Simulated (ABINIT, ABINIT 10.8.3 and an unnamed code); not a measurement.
# ZrZnF6 (Fm-3m): one GW calculation in two programs

Aim: repeat a many-body step on ZrZnF6 (Fm-3m) in a second program.

Calculated with ABINIT 10.8.3 and the unnamed code; PBEsol and many-body steps on it, plane waves.

### Step 1. Starting point

The structure is cubic, space group Fm-3m (No. 225). The conventional cell has a = 8.058 Å, b = 8.058 Å, c = 8.058 Å, α = 90.00°, β = 90.00°, γ = 90.00°. Nearest to Zr lie 6 F at 2.01 Å. Nearest to Zn lie 6 F at 2.02 Å. Nearest to F lie 1 Zr at 2.01 Å and 1 Zn at 2.02 Å. Farther neighbours and most contacts between anions are not listed.

The cell and positions are those that the Materials Project relaxed with its own functionals (PBE, PBE+U or r2SCAN), kept fixed.

### Step 2. Empty states on the mesh, 2×2×2 mesh, 273 bands

This step: ABINIT 10.8.3; DFT, PBEsol, plane waves, norm-conserving pseudopotentials.

The sums over transitions need many empty states on a uniform mesh; this step solves for them.

File run.abi:

```
acell 3*1.0 Angstrom
rprim 
  -0.000000000000 4.028896100000 4.028896100000
  4.028896100000 -0.000000000000 4.028896100000
  4.028896100000 4.028896100000 -0.000000000000
ntypat 3
znucl 40 30 9
natom 8
typat 1 2 3 3 3 3 3 3
xred 
  0.000000000000 0.000000000000 0.000000000000
  0.500000000000 0.500000000000 0.500000000000
  0.750139860000 0.249860140000 0.249860140000
  0.249860140000 0.750139860000 0.750139860000
  0.249860140000 0.750139860000 0.249860140000
  0.750139860000 0.249860140000 0.750139860000
  0.249860140000 0.249860140000 0.750139860000
  0.750139860000 0.750139860000 0.249860140000
pp_dirpath "pseudos"
pseudos "Zr.upf, Zn.upf, F.upf"
ecut 38
ngkpt 2 2 2
nshiftk 1
shiftk 0 0 0
kptopt 1
chksymbreak 0
iscf -2
irdden 1
istwfk *1
nband 273
nbdbuf 24
tolwfr 1e-09
nstep 60
prtvol 0
indata_prefix "in"
outdata_prefix "out"
tmpdata_prefix "tmp"
```

Command:

```sh
$ OMP_NUM_THREADS=1 mpirun -n 4 abinit run.abi > log
```

Numbers of over 12 decimals in the logs are rounded to 6 here.

Log:

```text
.Version 10.8.3 of ABINIT. v10.8.2 released Aug 2026.

 Symmetries : space group Fm -3 m (#225); Bravais cF (face-center cubic)
[... echo of the input left out ...]
== DATASET  1 ==================================================================
-   mpi_nproc: 4, omp_nthreads: 1 (-1 if OMP is not activated)
-    --> not optimal distribution: autoparal keyword recommended in input file <--

--- !DatasetInfo
iteration_state: {dtset: 1, }
dimensions: {natom: 8, nkpt: 3, mband: 273, nsppol: 1, nspinor: 1, nspden: 1, mpw: 9922, }
cutoff_energies: {ecut:  38.0, pawecutdg:  -1.0, }
[...]
2.93430    2.93430    2.95011    2.95011    2.95012    2.95754    2.96212    2.96226
   2.97001    2.97003    2.97014    2.97432    2.97469    2.97983    2.99307    2.99580
   2.99778
 prteigrs : prtvol=0 or 1, do not print more k-points.

== END DATASET(S) ==============================================================
================================================================================

 -outvars: echo values of variables after computation  --------
            nband         273
             nkpt           3
          spgroup         225
 [... the other variables as echoed above ...]

 Calculation completed.
```

Elapsed: 2.5 min, on 4 MPI ranks of Arm Neoverse V2, shared host; peak memory 0.46 GiB.

Numbers from this step:

| Property | Result |
| --- | --- |
| gap | 6.313 eV |
| k of the valence top | 0.5, 0, 0 |
| k of the conduction bottom | 0.5, 0, 0 |
| least direct gap | 6.313 eV |
| k points computed | 3 |
| lowest point of the top converged band, above the valence top | 79.3675 eV |

On this mesh the gap is 6.313 eV.

The density comes from a self-consistent run that is not shown.

### Step 3. Screening, 2×2×2 mesh, 123 bands, screening to 114.3 eV

The RPA dielectric matrix is built and inverted for each q.

This step: RPA screening on PBEsol, plane waves, norm-conserving pseudopotentials.

Edit run.abi of step 2 so:

```diff
@@ -26,10 +26,11 @@
 chksymbreak 0
-iscf -2
-irdden 1
 istwfk *1
-nband 273
-nbdbuf 24
-tolwfr 1e-09
-nstep 60
-prtvol 0
+occopt 1
+irdwfk 1
+optdriver 3
+nband 123
+ecuteps 4.2
+inclvkb 2
+awtr 1
+symchi 1
 indata_prefix "in"
```

Log:

```text
.Version 10.8.3 of ABINIT. v10.8.2 released Aug 2026.

 Symmetries : space group Fm -3 m (#225); Bravais cF (face-center cubic)
[... echo of the input left out ...]
== DATASET  1 ==================================================================
-   mpi_nproc: 4, omp_nthreads: 1 (-1 if OMP is not activated)

--- !DatasetInfo
iteration_state: {dtset: 1, }
dimensions: {natom: 8, nkpt: 3, mband: 123, nsppol: 1, nspinor: 1, nspden: 1, mpw: 9922, }
cutoff_energies: {ecut:  38.0, pawecutdg:  -1.0, }
electrons: {nelect:   7.40000000E+01, charge:   0.00000000E+00, occopt:   1.00000000E+00, tsmear:   1.00000000E-02, }

 SCREENING: Calculation of the susceptibility and dielectric matrices

 Based on a program developped by R.W. Godby, V. Olevano, G. Onida, and L. Reining.
 Incorporated in ABINIT by V. Olevano, G.-M. Rignanese, and M. Torrent.
.Using double precision arithmetic ; gwpc =  8

[... cell and pseudopotentials left out ...]
--------------------------------------------------------------------------------

 ==== K-mesh for the wavefunctions ====
 Number of points in the irreducible wedge :     3
[... list of points left out ...]
 Together with 48 symmetry operations and time-reversal symmetry
 yields     8 points in the full Brillouin Zone.

 ==== Q-mesh for the screening function ====
 Number of points in the irreducible wedge :     3
[... list of points left out ...]
 Together with 48 symmetry operations and time-reversal symmetry
 yields     8 points in the full Brillouin Zone.

 setmesh: FFT mesh size selected  =    40x   40x   40
          total number of points  =        64000

 vcoul_init : cutoff-mode = AUXILIARY_FUNCTION
 q-points for optical limit:   1
     1)      0.000010    0.000020    0.000030

- screening: taking advantage of time-reversal symmetry
- Maximum band index for partially occupied states nbvw = 37
- Remaining bands to be divided among processors   nbcw = 86
- Number of bands treated by each node ~21

 Number of electrons calculated from density =   74.0000; Expected =   74.0000
 average of density, n =  0.083839
 r_s =    1.4174
 omega_plasma =   27.9305 [eV]

 calculating chi0 at frequencies [eV] :
  1    0.000000E+00    0.000000E+00
  2    0.000000E+00    2.793052E+01

--------------------------------------------------------------------------------
  q-point number  1        q = ( 0.000000, 0.000000, 0.000000) [r.l.u.]
--------------------------------------------------------------------------------
[... chi0 elements left out ...]
 For q-point:  0.000010 0.000020 0.000030
  dielectric constant =   2.1577
  dielectric constant without local fields =   2.3176

  Average fulfillment of the sum rule on Im[epsilon] for q-point    1 :     33.82  [%]
[... wings left out ...]
  q-point number  2        q = ( 0.500000, 0.000000, 0.000000) [r.l.u.]
--------------------------------------------------------------------------------
[... chi0 elements left out ...]
  Average fulfillment of the sum rule on Im[epsilon] for q-point    2 :     38.88  [%]

 [... 1 further q-points ...]
```

Elapsed: 33 s, on 4 MPI ranks; peak memory 1.6 GiB; 2.2 min of CPU time.

This step gave:

```yaml
eps_infinity_with_local_fields_on_this_mesh_along_the_program_s_q_direction: 2.158
the_same_without_local_fields: 2.318
plasma_frequency: 27.93 eV
plane_waves_in_the_screening_matrix: 339
```

Local fields lower ε∞ by 7 %. On a Γ-centred mesh this coarse the value itself is usually too large, while a short band sum pulls it down.

### Step 4. ABINIT, norm-conserving, Godby-Needs plasmon pole

The self-energy is evaluated for the states that the input lists, and the levels follow from it, in one-shot runs by the linearised quasiparticle equation.

This step: G0W0 on PBEsol, plane waves, norm-conserving pseudopotentials.

Edit run.abi of step 3 so:

```diff
@@ -29,8 +29,17 @@
 irdwfk 1
-optdriver 3
+optdriver 4
 nband 123
+gwcalctyp 0
+ecutsigx 38
+symsigma 1
+nkptgw 2
+kptgw 
+  0.5000000000 0.0000000000 0.0000000000
+  0.0000000000 0.0000000000 0.0000000000
+bdgw 
+  36 40
+  35 40
 ecuteps 4.2
-inclvkb 2
-awtr 1
-symchi 1
+irdscr 1
+ppmodel 1
 indata_prefix "in"
```

Log:

```text
.Version 10.8.3 of ABINIT. v10.8.2 released Aug 2026.

 Symmetries : space group Fm -3 m (#225); Bravais cF (face-center cubic)
[... echo of the input left out ...]
== DATASET  1 ==================================================================
-   mpi_nproc: 4, omp_nthreads: 1 (-1 if OMP is not activated)

--- !DatasetInfo
iteration_state: {dtset: 1, }
dimensions: {natom: 8, nkpt: 3, mband: 123, nsppol: 1, nspinor: 1, nspden: 1, mpw: 9922, }
cutoff_energies: {ecut:  38.0, pawecutdg:  -1.0, }
electrons: {nelect:   7.40000000E+01, charge:   0.00000000E+00, occopt:   1.00000000E+00, tsmear:   1.00000000E-02, }

 SIGMA: Calculation of the GW corrections

 Based on a program developped by R.W. Godby, V. Olevano, G. Onida, and L. Reining.
 Incorporated in ABINIT by V. Olevano, G.-M. Rignanese, and M. Torrent.
.Using double precision arithmetic ; gwpc =  8

[... cell and pseudopotentials left out ...]
--------------------------------------------------------------------------------

 ==== K-mesh for the wavefunctions ====
 Number of points in the irreducible wedge :     3
[... list of points left out ...]
 Together with 48 symmetry operations and time-reversal symmetry
 yields     8 points in the full Brillouin Zone.

 ==== Q-mesh for screening function ====
 Number of points in the irreducible wedge :     3
[... list of points left out ...]
 Together with 48 symmetry operations and time-reversal symmetry
 yields     8 points in the full Brillouin Zone.

 vcoul_init : cutoff-mode = AUXILIARY_FUNCTION
 q-points for optical limit:   1
     1)      0.000010    0.000020    0.000030
 setmesh: FFT mesh size selected  =    60x   60x   60
          total number of points  =       216000

 Number of electrons calculated from density =   74.0000; Expected =   74.0000
 average of density, n =  0.083839
 r_s =    1.4174
 omega_plasma =   27.9305 [eV]

 === KS Band Gaps ===
  >>>> For spin  1
   Minimum direct gap =   6.3132 [eV], located at k-point      :   0.5000  0.0000  0.0000
   Fundamental gap    =   6.3132 [eV], Top of valence bands at :   0.5000  0.0000  0.0000
                                       Bottom of conduction at :   0.5000  0.0000  0.0000
 SIGMA fundamental parameters:
 PLASMON POLE MODEL  1
 number of plane-waves for SigmaX                 9841
 number of plane-waves for SigmaC and W            339
 number of plane-waves for wavefunctions          9841
 number of bands                                   123
 number of independent spin polarizations            1
 number of spinorial components                      1
 number of k-points in IBZ                           3
 number of q-points in IBZ                           3
 number of symmetry operations                      48
 number of k-points in BZ                            8
 number of q-points in BZ                            8
 number of frequencies for dSigma/dE                 9
 frequency step for dSigma/dE [eV]                0.25
 number of omega for Sigma on real axis              0
 max omega for Sigma on real axis  [eV]           0.00
 zcut for avoiding poles [eV]                     0.10

 EPSILON^-1 parameters (SCR file):
 dimension of the eps^-1 matrix on file            339
 dimension of the eps^-1 matrix used               339
 number of plane-waves for wavefunctions          9841
 number of bands                                   123
 number of q-points in IBZ                           3
 number of frequencies                               2
 number of real frequencies                          1
 number of imag frequencies                          1

 matrix elements of self-energy operator (all in [eV])

 Perturbative Calculation

--- !SelfEnergy_ee
iteration_state: {dtset: 1, }
kpoint     : [   0.500,    0.000,    0.000, ]
spin       : 1
KS_gap     :    6.313
QP_gap     :   11.149
Delta_QP_KS:    4.836
data: !SigmaeeData |
     Band     E0 <VxcDFT>   SigX SigC(E0)      Z dSigC/dE  Sig(E)    E-E0       E
       36  -1.574 -28.751 -36.306   5.228   0.816  -0.225 -30.651  -1.900  -3.474
       37  -1.574 -28.751 -36.306   5.228   0.816  -0.225 -30.651  -1.900  -3.474
       38   4.739 -16.345  -9.898  -2.943   0.838  -0.194 -13.410   2.935   7.675
       39   4.840 -16.761 -10.298  -2.903   0.834  -0.199 -13.793   2.969   7.809
       40   4.840 -16.761 -10.298  -2.903   0.834  -0.199 -13.793   2.969   7.809

--- !SelfEnergy_ee
iteration_state: {dtset: 1, }
kpoint     : [   0.000,    0.000,    0.000, ]
spin       : 1
KS_gap     :    6.958
QP_gap     :   11.480
Delta_QP_KS:    4.522
data: !SigmaeeData |
     Band     E0 <VxcDFT>   SigX SigC(E0)      Z dSigC/dE  Sig(E)    E-E0       E
       35  -2.188 -22.782 -30.159   5.403   0.798  -0.254 -24.356  -1.574  -3.762
       36  -2.188 -22.782 -30.159   5.403   0.798  -0.254 -24.356  -1.574  -3.762
       37  -2.188 -22.782 -30.159   5.403   0.798  -0.254 -24.356  -1.574  -3.762
       38   4.770 -16.623 -10.168  -2.926   0.835  -0.197 -13.676   2.948   7.718
       39   4.770 -16.623 -10.168  -2.926   0.835  -0.197 -13.676   2.948   7.718
       40   4.770 -16.623 -10.168  -2.926   0.835  -0.197 -13.676   2.948   7.718

== END DATASET(S) ==============================================================
================================================================================

 -outvars: echo values of variables after computation  --------
           etotal      0.0000000000E+00
            nband         123
             nkpt           3
          spgroup         225
 [... the other variables as echoed above ...]

 Calculation completed.
```

It took 10 s on 4 MPI ranks; peak memory 1.2 GiB.

This step gave:

```yaml
g0w0_gap_on_the_points_computed: 11.15 eV
starting_gap_on_the_mesh: 6.313 eV
k_of_the_valence_top: 0.5, 0, 0
k_of_the_conduction_bottom: 0.5, 0, 0
z_at_the_valence_top: 0.816
z_at_the_conduction_bottom: 0.838
least_direct_g0w0_gap_on_the_computed_points: 11.15 eV
```

The gap on the mesh goes from 6.31 eV to 11.15 eV, a correction of +4.84 eV.

### Step 5. Screening, 2×2×2 mesh, 123 bands, screening to 114.3 eV

This step: RPA screening on PBEsol, plane waves, norm-conserving pseudopotentials.

Edit run.abi of step 4 so:

```diff
@@ -29,17 +29,14 @@
 irdwfk 1
-optdriver 4
+optdriver 3
 nband 123
-gwcalctyp 0
-ecutsigx 38
-symsigma 1
-nkptgw 2
-kptgw 
-  0.5000000000 0.0000000000 0.0000000000
-  0.0000000000 0.0000000000 0.0000000000
-bdgw 
-  36 40
-  35 40
 ecuteps 4.2
-irdscr 1
-ppmodel 1
+inclvkb 2
+awtr 1
+symchi 1
+gwcalctyp 2
+nfreqre 16
+freqremax 40 eV
+nfreqim 8
+spmeth 1
+nomegasf 120
 indata_prefix "in"
```

Log:

```text
.Version 10.8.3 of ABINIT. v10.8.2 released Aug 2026.

 Symmetries : space group Fm -3 m (#225); Bravais cF (face-center cubic)
[... echo of the input left out ...]
== DATASET  1 ==================================================================
-   mpi_nproc: 4, omp_nthreads: 1 (-1 if OMP is not activated)

--- !DatasetInfo
iteration_state: {dtset: 1, }
dimensions: {natom: 8, nkpt: 3, mband: 123, nsppol: 1, nspinor: 1, nspden: 1, mpw: 9922, }
cutoff_energies: {ecut:  38.0, pawecutdg:  -1.0, }
electrons: {nelect:   7.40000000E+01, charge:   0.00000000E+00, occopt:   1.00000000E+00, tsmear:   1.00000000E-02, }

 SCREENING: Calculation of the susceptibility and dielectric matrices

 Based on a program developped by R.W. Godby, V. Olevano, G. Onida, and L. Reining.
 Incorporated in ABINIT by V. Olevano, G.-M. Rignanese, and M. Torrent.
.Using double precision arithmetic ; gwpc =  8

[... cell and pseudopotentials left out ...]
--------------------------------------------------------------------------------

 ==== K-mesh for the wavefunctions ====
 Number of points in the irreducible wedge :     3
[... list of points left out ...]
 Together with 48 symmetry operations and time-reversal symmetry
 yields     8 points in the full Brillouin Zone.

 ==== Q-mesh for the screening function ====
 Number of points in the irreducible wedge :     3
[... list of points left out ...]
 Together with 48 symmetry operations and time-reversal symmetry
 yields     8 points in the full Brillouin Zone.

 setmesh: FFT mesh size selected  =    40x   40x   40
          total number of points  =        64000

 vcoul_init : cutoff-mode = AUXILIARY_FUNCTION
 q-points for optical limit:   1
     1)      0.000010    0.000020    0.000030

- screening: taking advantage of time-reversal symmetry
- Maximum band index for partially occupied states nbvw = 37
- Remaining bands to be divided among processors   nbcw = 86
- Number of bands treated by each node ~21

 Number of electrons calculated from density =   74.0000; Expected =   74.0000
 average of density, n =  0.083839
 r_s =    1.4174
 omega_plasma =   27.9305 [eV]

 calculating chi0 at frequencies [eV] :
  1    0.000000E+00    0.000000E+00
  2    2.666667E+00    0.000000E+00
  3    5.333333E+00    0.000000E+00
[...]
23    0.000000E+00    7.113418E+01
 24    0.000000E+00    1.001577E+02

--------------------------------------------------------------------------------
  q-point number  1        q = ( 0.000000, 0.000000, 0.000000) [r.l.u.]
--------------------------------------------------------------------------------
[... chi0 elements left out ...]
  [... further frequencies ...]

 No. of calculated frequencies >  15, stop printing
 For q-point:  0.000010 0.000020 0.000030
  dielectric constant =   2.1639
  dielectric constant without local fields =   2.3252

  Average fulfillment of the sum rule on Im[epsilon] for q-point    1 :     33.82  [%]
[... wings left out ...]
  q-point number  2        q = ( 0.500000, 0.000000, 0.000000) [r.l.u.]
--------------------------------------------------------------------------------
[... chi0 elements left out ...]
  [... further frequencies ...]

 No. of calculated frequencies >  15, stop printing
  Average fulfillment of the sum rule on Im[epsilon] for q-point    2 :     38.88  [%]

 [... 1 further q-points ...]
```

The job ended after 39 s (4 MPI ranks; peak memory 2.4 GiB).

This step gave:

| Quantity | Value |
| --- | --- |
| ε∞ with local fields, on this mesh, along the program's q direction | 2.164 |
| the same without local fields | 2.325 |
| plasma frequency | 27.93 eV |
| plane waves in the screening matrix | 339 |

[end of part 1 of 3]

[Paths, hosts, dates, memory and timing lines, banners, echoed tables and standing remarks are left out of the program output.]

[Logs are printed without paths, hosts, clocks, repeated set-up lines and the standing remarks that a program may print on its own settings, such as how far it seeks lower states.]

[Runs of the session that timed out or met a known fault of the program may be left out.]

[Hosts, paths, dates, database ids (printed as entryN), source tags and the programs' standing remarks are cut or masked in the printed files.]

[G0W0 gaps are taken among the corrected bands and points alone; a level outside them can change the order at an edge.]

[Where the unnamed code stands beside ABINIT at settings called matched, ABINIT's density can come from a denser mesh and the files from another edition; pairs whose starting gaps differed by over 0.03 eV were left out, so agreement reads better than it is.]
